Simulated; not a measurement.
# Optical response of a layer of BeVCl2O (model structure)

Wanted: the polarisability per area and the absorbance of a BeVCl2O (model structure) sheet. The structure is a model built here, which may or may not match a known phase.

Method: DFT, PBE+U, plane-wave PAW, default files, scalar-relativistic, independent-particle optical response without local fields.

## (1) Starting point

The cell holds 5 atoms: 1 V, 2 Cl, 1 O and 1 Be. Cell: a = 4.008 Å, b = 3.641 Å, c = 29.905 Å, α = 90.0°, β = 90.0°, γ = 90.0°. All Mg replaced by Be in a single layer of MgVCl2O. Vacuum lies along c. The height across the vacuum is the one that the program set for its solve, not the one typed.

## (2) Relaxation

Spectra hang on bond lengths, so the cell is first brought to its minimum.

This step: DFT, PBE+U, plane-wave PAW, default files, scalar-relativistic, relaxation.

input.yaml

```yaml
crystal:
  lattice:
    - [4.00803748, 0.0, 0.0]
    - [0.0, 3.64143631, 0.0]
    - [0.0, 0.0, 19.28850829]
  atoms:
    - { symbol: V, position: [0.50041859, 0.0, 0.50146429], spin: 2.0 }
    - { symbol: Cl, position: [0.49498188, 0.5, 0.57912393] }
    - { symbol: Cl, position: [0.49992749, 0.5, 0.42087607] }
    - { symbol: O, position: [0.0, 0.0, 0.49824931] }
    - { symbol: Be, position: [0.00203253, 0.5, 0.49512809] }
  periodic: [true, true, false]
magnetization:
  spin_polarized: true
kpoints:
  mp_grid: { grid: [7, 7, 1] }
scf:
  occupations: { method: fermi_dirac, width: 0.05 }
hamiltonian:
  xc: pbe
  pseudopotentials: { kind: paw }
  hubbard: [{ species: V, l: d, u_eff: 3.25 }]
output:
  forces: true
  stress: true
relax:
  f_tol: 0.02
  max_steps: 50
  cell: {}
```

Started as:

```bash
$ dft run input.yaml --threads 4 --pin off --max-ram 8192MiB --backend cpu --events-out ev --progress --plain --runs-dir out
```

Numbers of over 12 decimals in the logs are rounded to 6 here.

The log of the run:

```text
Warning: crystal.periodic: the lattice vector that does not repeat stood 0.000° off the slab's normal, 19.289 Å along it as the deck builds it. The run solves the slab on a vector along the normal, 29.905 Å long, with every atom where it was (on the deck's vector they left 16.24 Å outside them, and the widest stretch free of ions among them is 1.50 Å). A fractional position that the run reports is one of the run's ce [...]
crystal.periodic: the lattice vector that does not repeat stood 0.000° off the slab's normal, 19.289 Å along it as the deck builds it. The run solves the slab on a vector along the normal, 29.905 Å long, with every atom where it was (on the deck's vector they left 16.24 Å outside them, and the widest stretch free of ions among them is 1.50 Å). A fractional position that the run reports is one of the run's cell, which [...]
V: projections on atomic orbitals take those of the free atom [Ne] 3s2 3p6 3d3 4s2, of charge +0.00 (hamiltonian.pseudopotentials.projection_atoms); the dataset's partial waves leave at most 5.8e-7 of an orbital's norm unspanned inside its sphere
Cl: projections on atomic orbitals take those of the free atom [Ne] 3s2 3p5, of charge +0.00 (hamiltonian.pseudopotentials.projection_atoms); the dataset's partial waves leave at most 2.1e-7 of an orbital's norm unspanned inside its sphere
O: projections on atomic orbitals take those of the free atom [He] 2s2 2p4, of charge +0.00 (hamiltonian.pseudopotentials.projection_atoms); the dataset's partial waves leave at most 1.9e-8 of an orbital's norm unspanned inside its sphere
Be: projections on atomic orbitals take those of the free atom [He] 2s2, of charge +0.00 (hamiltonian.pseudopotentials.projection_atoms); the dataset's partial waves leave at most 1.1e-9 of an orbital's norm unspanned inside its sphere
Engine: dft, x86_64-unknown-linux-gnu
Pseudopotentials: kind: paw
Pseudopotential: V, paw, valence charge 13, recommended cutoff 420 eV (normal), V.paw
Pseudopotential: Cl, paw, valence charge 7, recommended cutoff 420 eV (normal), Cl.paw
Pseudopotential: O, paw, valence charge 6, recommended cutoff 420 eV (normal), O.paw
Pseudopotential: Be, paw, valence charge 2, recommended cutoff 420 eV (normal), Be.paw
Functional definition: PBE
  parameter kappa = 0.804
  parameter beta = 0.066725
  exchange = pbe_x(kappa = kappa, mu = beta*pi^2/3)
  correlation = pbe_c(beta = beta)
Crystal: 5 atoms, lattice volume = 436.460 Å³
Basis set: ecut = 420 eV, 8471 PW (Γ), exchange–correlation on 54×50×400 points (8 copies of the dense FFT grid, shifted against one another)
Bands: 24, of which v1, the nominal top of the filled ones, is band 18 counted from 1 (17 counted from 0)
Symmetry: 2 space group operations
Space group: Pm (ITA 6), of the structure as read, at distance tolerance 7.6e-5 Å
Magnetic group: BNS 6.18 (UNI 25), of the structure as read, at distance tolerance 7.6e-5 Å
k-points: 16 of 49 (time reversal used)
Non-local potential: V, projectors of the file, l = 0: 3, l = 1: 2, l = 2: 3, l = 3: 1
Non-local potential: Cl, projectors of the file, l = 0: 2, l = 1: 2, l = 2: 2
Non-local potential: O, projectors of the file, l = 0: 2, l = 1: 2, l = 2: 1
Non-local potential: Be, projectors of the file, l = 0: 2, l = 1: 2, l = 2: 1
PAW form: soft (Blöchl's): semilocal exchange-correlation on the pseudo side does not see the compensation charge
PAW one-centre angular grid: V, 590 points (default); XC on 64 Gauss nodes
PAW one-centre angular grid: Cl, 110 points (default); XC on 64 Gauss nodes
PAW one-centre angular grid: O, 110 points (default); XC on 64 Gauss nodes
PAW one-centre angular grid: Be, 110 points (default); XC on 64 Gauss nodes
Initial density: superposition of atomic densities (neutral atoms: chi_scale 0, normalization atom)
Starting moments: Σ|m| = 2 μB on 1 of 5 sites
Initial wavefunctions: pseudopotential atomic-orbital guess
Functional: x = pbe(κ = 0.804, μ = 0.219515), c = pbe(β = 0.066725)
SCF iter   1: F=—  HF=-5734.238748 eV  |F-HF|=—  |Δ(HF+E_count)|=         —  Δρ=2.79e-2 (↑2.79e-2 ↓2.07e-2)  dr2=8.55e0  dr2_m=8.83e-1  M=3.000 μB ∫|m|=3.148 μB  β_m=1.00  ethr=3.10e-3  ⟨swp⟩=19.2  Hψ=7178  notcnv=0
preconditioner: auto → Resta (q_TF=auto, 1.792 Å⁻¹)  ε∞=1.7  [insulator: Δε(μ)=0.340 eV  Ē_g=10.370 eV  σ=0.050 eV  W_gap=0.94  n_scr=44 (ndim 8)  ℏωp=8.9 eV  f_vac=0.783  D(μ)=0.09/eV (n_scr^D=0)  ε∞_Penn≈1.7  vacuum switching on, ρ_ref=7.8e-3 e/Å³]
spin=Collinear: Resta preconditioning applied to the charge; magnetization (m = ρ↑ − ρ↓) channel mixes plain (no charge-response kernel on spin).
SCF iter   2: F=—  HF=-5733.048796 eV  |F-HF|=—  |Δ(HF+E_count)|=    1.19e0  Δρ=7.93e-3 (↑7.93e-3 ↓6.61e-3)  dr2=8.48e-1  dr2_m=1.08e-2  M=3.000 μB ∫|m|=3.158 μB  β_m=0.30  ethr=3.10e-3  ⟨swp⟩=4.5  Hψ=2336  notcnv=0  defer=28
SCF iter   3: F=—  HF=-5733.331383 eV  |F-HF|=—  |Δ(HF+E_count)|=   2.83e-1  Δρ=5.55e-3 (↑5.55e-3 ↓4.61e-3)  dr2=2.20e-1  dr2_m=7.85e-3  M=3.000 μB ∫|m|=3.140 μB  β_m=0.30  ethr=2.42e-3  ⟨swp⟩=2.7  Hψ=1516  notcnv=0  defer=32
SCF iter   4: F=—  HF=-5733.527302 eV  |F-HF|=—  |Δ(HF+E_count)|=   1.96e-1  Δρ=1.86e-3 (↑1.86e-3 ↓1.11e-3)  dr2=1.42e-2  dr2_m=4.61e-3  M=3.000 μB ∫|m|=3.127 μB  β_m=0.30  ethr=6.30e-4  ⟨swp⟩=4.4  Hψ=1822  notcnv=0  defer=32
SCF iter   5: F=—  HF=-5733.648093 eV  |F-HF|=—  |Δ(HF+E_count)|=   1.21e-1  Δρ=1.02e-3 (↑1.02e-3 ↓8.80e-4)  dr2=2.73e-3  dr2_m=2.35e-3  M=3.000 μB ∫|m|=3.121 μB  β_m=1.00  ethr=4.05e-5  ⟨swp⟩=2.8  Hψ=1705  notcnv=0  defer=35
SCF iter   6: F=—  HF=-5733.712212 eV  |F-HF|=—  |Δ(HF+E_count)|=   6.41e-2  Δρ=3.15e-4 (↑3.15e-4 ↓2.32e-4)  dr2=6.13e-4  dr2_m=8.03e-5  M=3.000 μB ∫|m|=3.115 μB  β_m=1.00  ethr=7.81e-6  ⟨swp⟩=2.8  Hψ=1679  notcnv=0  defer=36
SCF iter   7: F=—  HF=-5733.744442 eV  |F-HF|=—  |Δ(HF+E_count)|=   3.22e-2  Δρ=2.28e-4 (↑2.28e-4 ↓1.15e-4)  dr2=2.23e-4  dr2_m=2.45e-5  M=3.000 μB ∫|m|=3.109 μB  β_m=1.00  ethr=1.75e-6  ⟨swp⟩=2.6  Hψ=1473  notcnv=0  defer=37
SCF iter   8: F=—  HF=-5733.761115 eV  |F-HF|=—  |Δ(HF+E_count)|=   1.67e-2  Δρ=6.95e-5 (↑6.95e-5 ↓6.67e-5)  dr2=2.63e-5  dr2_m=9.59e-6  M=3.000 μB ∫|m|=3.105 μB  β_m=0.30  ethr=6.37e-7  ⟨swp⟩=2.9  Hψ=1731  notcnv=0  defer=35
Mixer restart at iter 8: flushing history
spin-set hold released at iteration 8 (settled: charge residual and site-moment steps within their bounds): the magnetisation degrees of freedom join the quasi-Newton model from the next iteration; the mixer history was flushed
[...]
SCF iter   7: F=—  HF=-5734.766087 eV  |F-HF|=—  |Δ(HF+E_count)|=   4.18e-2  Δρ=3.65e-4 (↑3.65e-4 ↓2.60e-4)  dr2=3.02e-4  dr2_m=2.50e-4  M=3.000 μB ∫|m|=3.138 μB  β_m=0.30  ethr=2.97e-6  ⟨swp⟩=2.6  Hψ=1421  notcnv=0  defer=31
SCF iter   8: F=—  HF=-5734.787808 eV  |F-HF|=—  |Δ(HF+E_count)|=   2.17e-2  Δρ=2.83e-4 (↑2.83e-4 ↓2.08e-4)  dr2=5.69e-5  dr2_m=2.23e-4  M=3.000 μB ∫|m|=3.131 μB  β_m=0.30  ethr=8.61e-7  ⟨swp⟩=2.8  Hψ=1642  notcnv=0  defer=32
SCF iter   9: F=—  HF=-5734.799117 eV  |F-HF|=—  |Δ(HF+E_count)|=   1.13e-2  Δρ=2.69e-4 (↑2.69e-4 ↓1.74e-4)  dr2=4.10e-5  dr2_m=1.87e-4  M=3.000 μB ∫|m|=3.126 μB  β_m=0.30  ethr=1.62e-7  ⟨swp⟩=2.9  Hψ=1504  notcnv=0  defer=32
SCF iter  10: F=—  HF=-5734.805094 eV  |F-HF|=—  |Δ(HF+E_count)|=   5.98e-3  Δρ=2.65e-4 (↑2.65e-4 ↓1.35e-4)  dr2=8.46e-5  dr2_m=1.51e-4  M=3.000 μB ∫|m|=3.121 μB  β_m=0.30  ethr=1.17e-7  ⟨swp⟩=2.5  Hψ=1388  notcnv=0  defer=32
SCF iter  11: F=—  HF=-5734.808299 eV  |F-HF|=—  |Δ(HF+E_count)|=   3.21e-3  Δρ=2.87e-4 (↑2.87e-4 ↓7.55e-5)  dr2=2.49e-4  dr2_m=1.20e-4  M=3.000 μB ∫|m|=3.118 μB  β_m=0.30  ethr=1.17e-7  ⟨swp⟩=2.9  Hψ=1486  notcnv=0  defer=33
SCF iter  12: F=—  HF=-5734.809969 eV  |F-HF|=—  |Δ(HF+E_count)|=   1.67e-3  Δρ=2.52e-4 (↑2.52e-4 ↓6.47e-5)  dr2=1.85e-4  dr2_m=8.98e-5  M=3.000 μB ∫|m|=3.115 μB  β_m=0.30  ethr=1.17e-7  ⟨swp⟩=2.5  Hψ=1402  notcnv=0  defer=34
SCF iter  13: F=—  HF=-5734.810887 eV  |F-HF|=—  |Δ(HF+E_count)|=   9.18e-4  Δρ=2.42e-4 (↑2.42e-4 ↓3.81e-5)  dr2=2.40e-4  dr2_m=6.65e-5  M=3.000 μB ∫|m|=3.113 μB  β_m=0.30  ethr=1.17e-7  ⟨swp⟩=2.5  Hψ=1156  notcnv=0  defer=34
SCF iter  14: F=—  HF=-5734.811329 eV  |F-HF|=—  |Δ(HF+E_count)|=   4.42e-4  Δρ=1.55e-4 (↑1.55e-4 ↓6.22e-5)  dr2=4.51e-5  dr2_m=4.42e-5  M=3.000 μB ∫|m|=3.111 μB  β_m=0.30  ethr=1.17e-7  ⟨swp⟩=2.7  Hψ=1460  notcnv=0  defer=34
SCF iter  15: F=—  HF=-5734.811593 eV  |F-HF|=—  |Δ(HF+E_count)|=   2.64e-4  Δρ=1.28e-4 (↑5.00e-5 ↓1.28e-4)  dr2=4.49e-5  dr2_m=2.67e-5  M=3.000 μB ∫|m|=3.110 μB  β_m=0.30  ethr=1.17e-7  ⟨swp⟩=2.6  Hψ=1425  notcnv=0  defer=34
Mixer restart at iter 15: flushing history
spin-set hold released at iteration 15 (settled: charge residual and site-moment steps within their bounds): the magnetisation degrees of freedom join the quasi-Newton model from the next iteration; the mixer history was flushed
SCF iter  16: F=—  HF=-5734.811729 eV  |F-HF|=—  |Δ(HF+E_count)|=   1.37e-4  Δρ=8.59e-5 (↑6.45e-5 ↓8.59e-5)  dr2=3.88e-6  dr2_m=2.01e-5  M=3.000 μB ∫|m|=3.109 μB  β_m=0.64  ethr=1.17e-7  ⟨swp⟩=2.3  Hψ=1083  notcnv=0  defer=34
SCF iter  17: F=—  HF=-5734.811944 eV  |F-HF|=—  |Δ(HF+E_count)|=   2.14e-4  Δρ=6.68e-5 (↑6.68e-5 ↓6.50e-5)  dr2=8.32e-5  dr2_m=4.98e-6  M=3.000 μB ∫|m|=3.106 μB  β_m=0.57  ethr=1.11e-8  ⟨swp⟩=4.1  Hψ=1808  notcnv=0  defer=34
SCF iter  18: F=—  HF=-5734.811946 eV  |F-HF|=—  |Δ(HF+E_count)|=   2.80e-6  Δρ=4.43e-5 (↑4.43e-5 ↓8.49e-6)  dr2=3.34e-6  dr2_m=2.27e-6  M=3.000 μB ∫|m|=3.105 μB  β_m=0.78  ethr=1.11e-8  ⟨swp⟩=3.2  Hψ=1593  notcnv=0  defer=34
SCF iter  19: F=—  HF=-5734.811960 eV  |F-HF|=—  |Δ(HF+E_count)|=   1.33e-5  Δρ=2.70e-5 (↑2.70e-5 ↓1.00e-5)  dr2=4.45e-6  dr2_m=5.21e-7  M=3.000 μB ∫|m|=3.104 μB  β_m=0.74  ethr=9.54e-9  ⟨swp⟩=2.8  Hψ=1482  notcnv=0  defer=34
SCF iter  20: F=—  HF=-5734.811963 eV  |F-HF|=—  |Δ(HF+E_count)|=   2.75e-6  Δρ=1.11e-5 (↑1.11e-5 ↓6.33e-6)  dr2=7.82e-7  dr2_m=1.42e-7  M=3.000 μB ∫|m|=3.104 μB  β_m=0.85  ethr=9.54e-9  ⟨swp⟩=2.6  Hψ=1403  notcnv=0  defer=34
SCF iter  21: F=—  HF=-5734.811964 eV  |F-HF|=—  |Δ(HF+E_count)|=   1.62e-6  Δρ=9.95e-6 (↑9.95e-6 ↓4.79e-6)  dr2=7.91e-7  dr2_m=6.60e-8  M=3.000 μB ∫|m|=3.104 μB  β_m=0.88  ethr=2.23e-9  ⟨swp⟩=3.0  Hψ=1505  notcnv=0  defer=34
SCF iter  22: F=—  HF=-5734.811965 eV  |F-HF|=—  |Δ(HF+E_count)|=   7.69e-7  Δρ=5.08e-6 (↑5.08e-6 ↓3.29e-6)  dr2=1.55e-7  dr2_m=2.44e-8  M=3.000 μB ∫|m|=3.104 μB  β_m=0.94  ethr=2.23e-9  ⟨swp⟩=2.4  Hψ=1362  notcnv=0  defer=34
SCF iter  23: F=—  HF=-5734.811965 eV  |F-HF|=—  |Δ(HF+E_count)|=   2.95e-7  Δρ=4.68e-6 (↑4.68e-6 ↓3.34e-6)  dr2=2.79e-7  dr2_m=8.81e-9  M=3.000 μB ∫|m|=3.104 μB  β_m=0.80  ethr=2.86e-10  ⟨swp⟩=3.9  Hψ=1934  notcnv=0
iter 24 met the thresholds in force, and the SCF goes on: an eigenvalue changes by 0.20 meV, over its tolerance of 0.07 meV (output.eigenvalues, Limitations)
SCF iter  24: F=-5734.811965 eV  HF=-5734.811965 eV  |F-HF|=6.26e-9  |Δ(HF+E_count)|=   1.89e-8  Δρ=1.91e-6 (↑1.91e-6 ↓5.70e-7)  dr2=1.22e-8  dr2_m=4.28e-9  M=3.000 μB ∫|m|=3.104 μB  β_m=0.90  ethr=2.86e-10  ⟨swp⟩=1.7  Hψ=2264  notcnv=0
SCF iter  25: F=-5734.811965 eV  HF=-5734.811965 eV  |F-HF|=2.85e-9  |Δ(HF+E_count)|=   3.28e-8  Δρ=8.65e-7 (↑8.04e-7 ↓8.65e-7)  dr2=7.93e-9  dr2_m=9.60e-10  M=3.000 μB ∫|m|=3.104 μB  ethr=3.49e-11  ⟨swp⟩=1.2  Hψ=2527  notcnv=0
SCF 1 converged in 25 iterations: F = -5734.811965 eV  dr2 = 7.93e-9
a single-point calculation of the run's input, under the relaxation's own `scf.mixing.negative_modes` where the relaxation goes by `scf.lower_state_search: light` itself or types `scf.max_iter`, was made at the relaxed geometry, from the atoms, in 25 SCF iterations in all. It converged +0.0 meV from the relaxation's final energy, with moments (2.25, 0.01, 0.00, 0.00, 0.01 Bohr magnetons, atom by atom), which does not count as lower, and the relaxation's result stands. No further magnetic order was relaxed to its end, and one can end lower (see `relax.adjacent_minimum`).
SCF converged after 10 iterations
Magnetization: 3.0000 μB (19.0000 up, 16.0000 down)
Absolute magnetization: 3.1033 μB (∫|ρ↑−ρ↓|, with the PAW one-centre terms)
Spin contamination: 0.0122 ħ² per cell (⟨S²⟩ above its minimum at these occupations)
Per-site moments (μB) at R_I (Å): [(2.252158, 0.904901), (0.012310, 0.978677), (0.00433482, 0.884663), (0.00218769, 0.669030), (0.00519395, 0.669030)]
Free energy (F): -5734.811965 eV
Harris-Foulkes:  -5734.811965 eV  (|F-HF|=1.49e-9)
Internal energy: -5734.811965 eV  (E = F + TS)
E sigma→0 (E₀):  -5734.811965 eV
Fermi energy:    -4.543933 eV
--- Per-component energies (eV) ---
  E_band       = -722.826833
  E_kinetic    = 851.417952
  E_local      = -49739.927701  (includes V_loc(G=0)·N_el)
  E_nonlocal   = 70.557796
  E_hartree    = 24427.171839
  E_xc         = -435.762727
  E_vxc        = -520.937520  (∫ρ·V_xc dr)
  E_hubbard    = 1.122115  (on-site DFT+U / exact-exchange correction)
  E_vhub       = -3.708987  (the Hubbard potential's part of the band-sum identity)
  E_paw        = -2653.313482  (= ΣΔE_a)
  E_vpaw       = -234.575122  (= ΣTr[D̂ρ^β])
  E_aug_tail   = 0.002916  (compensation charges beyond the density's cutoff)
  E_ewald      = 21743.919326
  E_smearing   = -0.000000  (= −TS)
  E_closure    = 0.000000  (closes the sum)
  Σ components = -5734.811965   (vs F -5734.811965, Δ=0.00e0)
--- Forces (eV/Å), atoms counted from 1 ---
  atom   1  V     -0.00480416     0.00000000     0.00186536
  atom   2  Cl     0.00122832     0.00000000     0.00004123
  atom   3  Cl     0.00307126     0.00000000    -0.00298194
  atom   4  O     -0.00196126     0.00000000    -0.00495106
  atom   5  Be     0.00244244     0.00000000     0.00602305
  max |Σ_I F_I| component: 2.34e-5 eV/Å
--- 2D stress c σ (N/m, compression-positive) ---
        0.029642      -0.000000      -0.000000
       -0.000000       0.004075       0.000000
       -0.000000       0.000000       0.000000
  P = ½ c Tr σ = 0.0169 N/m
--- Relaxed structure (15 steps of the walk, 14 accepted, 2 SCFs on fresh bases) ---
  F+E_penalty+E_count = -5734.81196526 eV   max|allowed force component| = 6.024e-3 eV/Å   (the final SCF, on the basis selected at the relaxed cell)
  cell:  # Å, volume = 420.6959 Å³
    - [4.462005, 0, 0]
    - [0, 3.152814, 0]
    - [0, 0, 29.904730]
  atoms:
    - { symbol: V, position: [0.511981, 0, 0.330907] }
    - { symbol: Cl, position: [0.505923, 0.5, 0.390193] }
    - { symbol: Cl, position: [0.439881, 0.5, 0.265294] }
    - { symbol: O, position: [-0.00598892, 0, 0.316474] }
    - { symbol: Be, position: [0.045564, 0.5, 0.306301] }
```

Run time: 7 min. Hardware: 4 threads of AMD EPYC 7R43, shared host; peak memory 1 GiB; 20 min of CPU time.

With the open boundary the program solves in a cell lengthened to 29.9 Å along the normal; volumes below are of that cell.

The steps of the relaxation:

```csv
step,energy less that of the first step (eV),largest force component (eV/Å),volume (Å³)
1,0.0000,1.6189,436.46
2,-0.4574,0.1758,429.96
3,-0.7638,0.1996,420.92
4,-0.8971,0.2436,413.60
5,-0.9465,0.1410,423.50
6,-0.9576,0.2884,423.35
7,-0.9899,0.1688,417.23
8,-0.9931,0.1675,417.47
9,-0.9406,0.9674,415.13
10,-1.0159,0.1123,420.28
11,-1.0185,0.0930,419.04
12,-1.0199,0.0225,418.01
13,-1.0199,0.0137,418.08
14*,-1.0315,0.0197,418.08
15,-1.0321,0.0329,420.37
16,-1.0322,0.0061,420.70
17*,-1.0328,0.0060,420.70
17*,-1.0328,0.0060,420.70
```

Relaxation steps marked * repeat the geometry before them on a plane-wave basis chosen anew for their cell, so energy and pressure can jump there. Relaxation step 9 was tried and not accepted.

The run keeps the 2 symmetry operations that it works with, so distortions that break them were not tested.

```csv
cell as run,before,after,change
a (Å),4.008,4.462,+11.3 %
b (Å),3.641,3.153,-13.4 %
```

The atoms that moved most (Å, along periodic axes as changes of fractional coordinates times the final cell, across vacuum about the mean position):

```csv
atom,dx,dy,dz,length
Cl2,0.049,0.000,0.498,0.501
Be5,0.194,0.000,-0.390,0.436
Cl3,-0.268,0.000,-0.185,0.325
V1,0.052,0.000,0.223,0.229
O4,-0.027,0.000,-0.146,0.149
```

Final coordinates:

```xyz
5
Lattice="4.4620 0.0000 0.0000 0.0000 3.1528 0.0000 0.0000 0.0000 29.9047" Properties=species:S:1:pos:R:3
V     2.2845    0.0000    9.8957
Cl    2.2574    1.5764   11.6686
Cl    1.9628    1.5764    7.9335
O    -0.0267    0.0000    9.4641
Be    0.2033    1.5764    9.1598
```

The relaxation ends with a largest force component of 0.0060 eV/Å.

(Continued in part 2 of 2.)

[Logs are printed without paths, hosts, clocks, repeated set-up lines and the standing remarks that a program may print on its own settings, such as how far it seeks lower states.]

[Hosts, paths, dates, database ids (printed as entryN), source tags and the programs' standing remarks are cut or masked in the printed files.]
